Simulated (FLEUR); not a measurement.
# HfCo: energy against a fixed spin moment

How stiff is the moment of HfCo, and are there other minima?

Method: PBE; all-electron FLAPW, Dirac cores, scalar-relativistic bands, in FLEUR MaX-R8.1.

Most raw output is cut from this account.

## Step 1: The structure

It takes space group Pm-3m (No. 221, cubic). The conventional cell has a = 3.164 Å, b = 3.164 Å, c = 3.164 Å, α = 90.00°, β = 90.00°, γ = 90.00°. Hf has 8 Co at 2.74 Å nearest. Nearest to Co lie 8 Hf at 2.74 Å. Farther neighbours are not listed.

Coordinates:

```
Hf Co
1.0
     3.16400    0.00000    0.00000
     0.00000    3.16400    0.00000
     0.00000    0.00000    3.16400
Hf Co
1 1
Direct
  0.50000 0.50000 0.50000
  0.00000 0.00000 0.00000
```

## Step 2: Unconstrained state

The free run tells which range of moments is worth scanning.

inpgen writes inp.xml from crystal.txt; cutoffs, mixing, functional, smearing and local orbitals are then set in the file. The k list default-1 (kpts.xml, not shown) is a Γ-centred 10×10×10 mesh; where the ranks do not divide the number of points, some are split in two of half the weight.

File inp.xml:

```
<?xml version="1.0" encoding="UTF-8" standalone="no"?>
<fleurInput fleurInputVersion="0.39">
   <comment>
      HfCo
   </comment>
   <calculationSetup>
      <cutoffs Kmax="3.6" Gmax="10.8" GmaxXC="10.8" numbands="0"/>
      <scfLoop itmax="120" minDistance="0.00002" maxIterBroyd="15" imix="Anderson" alpha="0.05" precondParam="0.0" spinf="2.0" sdNocoIR="T"/>
      <coreElectrons ctail="T" frcor="F" kcrel="0" coretail_lmax="0"/>
      <xcFunctional name="pbe" relativisticCorrections="F"/>
      <magnetism jspins="2"/>
      <soc l_soc="F" theta="0.0" phi="0.0" spav="F"/>
      <expertModes spex="0" secvar="F"/>
      <geometryOptimization l_f="F" forcealpha="1.0" forcemix="BFGS" epsdisp="0.00001" epsforce="0.00001"/>
      <ldaU l_linMix="F" mixParam="0.05" spinf="1.0"/>
   </calculationSetup>
   <cell>
      <bzIntegration valenceElectrons="43.0" mode="hist" fermiSmearingEnergy="0.00183747">
         <kPointListSelection listName="default-1"/>
         <xi:include xmlns:xi="http://www.w3.org/2001/XInclude" href="kpts.xml"> </xi:include>
      </bzIntegration>
      <xi:include xmlns:xi="http://www.w3.org/2001/XInclude" href="sym.xml"> </xi:include>
      <bulkLattice scale="1.0">
         <bravaisMatrix>
            <row-1>    5.9790934582343995     0.0000000000000000     0.0000000000000000</row-1>
            <row-2>    0.0000000000000000     5.9790934582343995     0.0000000000000000</row-2>
            <row-3>    0.0000000000000000     0.0000000000000000     5.9790934582343995</row-3>
         </bravaisMatrix>
      </bulkLattice>
   </cell>
   <atomSpecies>
      <species name="Hafnium (Hf)" element="Hf" atomicNumber="72">
         <mtSphere radius="2.52" gridPoints="833" logIncrement="0.016"/>
         <atomicCutoffs lmax="10" lnonsphr="8"/>
         <electronConfig flipSpins="F">
            <coreConfig>(1s1/2) (2s1/2) (2p1/2) (2p3/2) (3s1/2) (3p1/2) (3p3/2) (4s1/2) (3d3/2) (3d5/2) (4p1/2) (4p3/2) (4d3/2) (4d5/2)</coreConfig>
            <valenceConfig>(5s1/2) (5p1/2) (5p3/2) (6s1/2) (4f5/2) (4f7/2) (5d3/2) (5d5/2)</valenceConfig>
            <stateOccupation state="(5d3/2)" spinUp="0.400000" spinDown="0.400000"/>
            <stateOccupation state="(5d5/2)" spinUp="0.600000" spinDown="0.600000"/>
         </electronConfig>
         <energyParameters s="6" p="6" d="5" f="5"/>
         <lo type="SCLO" l="0" n="5" eDeriv="0"/>
         <lo type="SCLO" l="1" n="5" eDeriv="0"/>
         <lo type="SCLO" l="3" n="4" eDeriv="0"/>
      </species>
      <species name="Cobalt (Co2.000" element="Co" atomicNumber="27">
         <mtSphere radius="2.52" gridPoints="833" logIncrement="0.015"/>
         <atomicCutoffs lmax="10" lnonsphr="8"/>
         <electronConfig flipSpins="F">
            <coreConfig>(1s1/2) (2s1/2) (2p1/2) (2p3/2)</coreConfig>
            <valenceConfig>(3s1/2) (3p1/2) (3p3/2) (4s1/2) (3d3/2) (3d5/2)</valenceConfig>
            <stateOccupation state="(3d3/2)" spinUp="1.5" spinDown="1.3"/>
            <stateOccupation state="(3d5/2)" spinUp="3.0" spinDown="1.2"/>
         </electronConfig>
         <energyParameters s="4" p="4" d="3" f="4"/>
         <lo type="SCLO" l="0" n="3" eDeriv="0"/>
         <lo type="SCLO" l="1" n="3" eDeriv="0"/>
      </species>
   </atomSpecies>
   <atomGroups>
      <atomGroup species="Hafnium (Hf)">
         <relPos label="                   1">1.000/2.000 1.000/2.000 1.000/2.000</relPos>
         <force calculate="T" relaxXYZ="TTT"/>
      </atomGroup>
      <atomGroup species="Cobalt (Co2.000">
         <relPos label="                   2">.0000000000 .0000000000 .0000000000</relPos>
         <force calculate="T" relaxXYZ="TTT"/>
      </atomGroup>
   </atomGroups>
   <output dos="F" band="F" slice="F">
      <bandDOS minEnergy="-.5*Htr" maxEnergy="0.5*Htr" sigma="0.015" storeEVData="T"/>
      <plotting iplot="0" polar="F">
         <plot TwoD="T" vec1="  1.0  0.0  0.0" vec2="  0.0  1.0  0.0" vec3="  0.0  0.0  1.0" zero="  0.0  0.0  0.0" file="plot"/>
      </plotting>
      <moessbauerParams electricFieldGradient="F" isomerShift="F" coreHyperfine="F" valenceHyperfine="F"/>
   </output>
</fleurInput>
```

File crystal.txt:

```
HfCo
&input film=F cartesian=F /
3.16400000000  0.00000000000  0.00000000000
0.00000000000  3.16400000000  0.00000000000
0.00000000000  0.00000000000  3.16400000000
1.8897261246
1.0 1.0 1.0

2
72 0.50000000000  0.50000000000  0.50000000000
27 0.00000000000  0.00000000000  0.00000000000 : 2.000

&kpt div1=10 div2=10 div3=10 gamma=T /
```

Launch:

```sh
> OMP_NUM_THREADS=1 inpgen -f crystal.txt > inpgen.log  # inp.xml is then edited as shown
> OMP_NUM_THREADS=1 mpirun -n 4 fleur_MPI > fleur.log
```

Elapsed: 17 s, on 4 MPI ranks of AMD EPYC 9R45, shared host; peak memory 0.27 GiB; 69 s of CPU time.

Numbers from this step:

```
free energy                                                       : -448752.2050 eV
program's band gap on this mesh (in a metal only a level spacing) : 0.001795 eV
magnetization                                                     : 0.7807 μB
final state                                                       : ferromagnetic, with opposed induced moments
largest moment                                                    : 0.9195 μB
```

After 35 cycles the largest moment stands at 0.919 μB.

## Step 3: No spin polarisation

Edit inp.xml of step 2 so:

```diff
@@ -10,3 +10,3 @@
       <xcFunctional name="pbe" relativisticCorrections="F"/>
-      <magnetism jspins="2"/>
+      <magnetism jspins="1"/>
       <soc l_soc="F" theta="0.0" phi="0.0" spav="F"/>
@@ -45,3 +45,3 @@
       </species>
-      <species name="Cobalt (Co2.000" element="Co" atomicNumber="27">
+      <species name="Cobalt (Co)" element="Co" atomicNumber="27">
          <mtSphere radius="2.52" gridPoints="833" logIncrement="0.015"/>
@@ -51,4 +51,4 @@
             <valenceConfig>(3s1/2) (3p1/2) (3p3/2) (4s1/2) (3d3/2) (3d5/2)</valenceConfig>
-            <stateOccupation state="(3d3/2)" spinUp="1.5" spinDown="1.3"/>
-            <stateOccupation state="(3d5/2)" spinUp="3.0" spinDown="1.2"/>
+            <stateOccupation state="(3d3/2)" spinUp="1.400000" spinDown="1.400000"/>
+            <stateOccupation state="(3d5/2)" spinUp="2.100000" spinDown="2.100000"/>
          </electronConfig>
@@ -64,3 +64,3 @@
       </atomGroup>
-      <atomGroup species="Cobalt (Co2.000">
+      <atomGroup species="Cobalt (Co)">
          <relPos label="                   2">.0000000000 .0000000000 .0000000000</relPos>
```

Edit crystal.txt of step 2 so:

```diff
@@ -10,3 +10,3 @@
 72 0.50000000000  0.50000000000  0.50000000000
-27 0.00000000000  0.00000000000  0.00000000000 : 2.000
+27 0.00000000000  0.00000000000  0.00000000000
```

The job ended after 7.4 s (4 MPI ranks; peak memory 0.24 GiB).

Numbers from this step:

* free energy: -448752.1626 eV
* program's band gap on this mesh (in a metal only a level spacing): 0.02005 eV
* final state: non-magnetic (no spin polarisation)

Its energy lies +42.4 meV a cell from the free run's.

## Step 4: Moment fixed at 0.863 μB

Two Fermi energies hold the total moment; the run starts from the free run's density.

Edit inp.xml of step 3 so:

```diff
@@ -10,3 +10,3 @@
       <xcFunctional name="pbe" relativisticCorrections="F"/>
-      <magnetism jspins="1"/>
+      <magnetism jspins="2" fixed_moment="0.863"/>
       <soc l_soc="F" theta="0.0" phi="0.0" spav="F"/>
@@ -45,3 +45,3 @@
       </species>
-      <species name="Cobalt (Co)" element="Co" atomicNumber="27">
+      <species name="Cobalt (Co2.000" element="Co" atomicNumber="27">
          <mtSphere radius="2.52" gridPoints="833" logIncrement="0.015"/>
@@ -51,4 +51,4 @@
             <valenceConfig>(3s1/2) (3p1/2) (3p3/2) (4s1/2) (3d3/2) (3d5/2)</valenceConfig>
-            <stateOccupation state="(3d3/2)" spinUp="1.400000" spinDown="1.400000"/>
-            <stateOccupation state="(3d5/2)" spinUp="2.100000" spinDown="2.100000"/>
+            <stateOccupation state="(3d3/2)" spinUp="1.5" spinDown="1.3"/>
+            <stateOccupation state="(3d5/2)" spinUp="3.0" spinDown="1.2"/>
          </electronConfig>
@@ -64,3 +64,3 @@
       </atomGroup>
-      <atomGroup species="Cobalt (Co)">
+      <atomGroup species="Cobalt (Co2.000">
          <relPos label="                   2">.0000000000 .0000000000 .0000000000</relPos>
```

Launch:

```sh
> OMP_NUM_THREADS=1 mpirun -n 4 fleur_MPI > fleur.log
```

Elapsed: 10 s, on 4 MPI ranks; peak memory 0.26 GiB.

Read from the output:

* magnetization: 0.863 μB

Its energy lies +0.7 meV a cell from the free run's.

## Step 5: Moment fixed at 0.69 μB

Edit inp.xml of step 4 so:

```diff
@@ -10,3 +10,3 @@
       <xcFunctional name="pbe" relativisticCorrections="F"/>
-      <magnetism jspins="2" fixed_moment="0.863"/>
+      <magnetism jspins="2" fixed_moment="0.69"/>
       <soc l_soc="F" theta="0.0" phi="0.0" spav="F"/>
```

Elapsed: 10 s, on 4 MPI ranks; peak memory 0.27 GiB.

Numbers from this step:

```
magnetization : 0.69 μB
```

Its energy lies +2.0 meV a cell from the free run's.

## Step 6: Moment fixed at 1.036 μB

Edit inp.xml of step 5 so:

```diff
@@ -10,3 +10,3 @@
       <xcFunctional name="pbe" relativisticCorrections="F"/>
-      <magnetism jspins="2" fixed_moment="0.69"/>
+      <magnetism jspins="2" fixed_moment="1.036"/>
       <soc l_soc="F" theta="0.0" phi="0.0" spav="F"/>
```

Run time: 12 s. Hardware: 4 MPI ranks; peak memory 0.27 GiB; 46 s of CPU time.

This step gave:

* magnetization: 1.036 μB

Its energy lies +11.0 meV a cell from the free run's.

## Step 7: The curve

The other moments were run in the same way.

The energy over the lowest by total spin moment:

```tsv
total spin moment (μB a cell)	energy over the lowest (meV a cell)
0.000	42.4
0.173	38.4
0.345	27.5
0.518	13.0
0.690	2.01
0.781	0
0.863	0.698
1.036	11.0
1.208	56.5
1.381	130
```

Table of moment, largest sphere moment by total spin moment:

```tsv
total spin moment (μB a cell)	moment, largest sphere moment (μB)
0.000	0
0.173	0.245
0.345	0.481
0.518	0.684
0.690	0.845
0.781	0.919
0.863	0.984
1.036	1.10
1.208	1.18
1.381	1.27
```

## Step 8: Outcome

- moment of the free run: 0.781 μB a cell
- moment of the lowest point: 0.781 μB a cell
- energy of the spinless run: 42.4 meV a cell over the lowest

In words: The lowest point lies 42.4 meV a cell under the spinless run, in free energy at a smearing of 0.05 eV. The point at zero is the spinless run. Opposed orders, which also have no total moment, were not run.

[Logs and program files are shortened in this print: banners, set-up blocks, solver, clock and traceback lines can be left out without a mark of their own.]

[Logs are printed without paths, hosts, clocks, repeated set-up lines and the standing remarks that a program may print on its own settings, such as how far it seeks lower states.]

[Hosts, paths, dates, database ids (printed as entryN), source tags and the programs' standing remarks are cut or masked in the printed files.]

[Where a cell is said to come from a database of computed structures, the database is the Materials Project.]
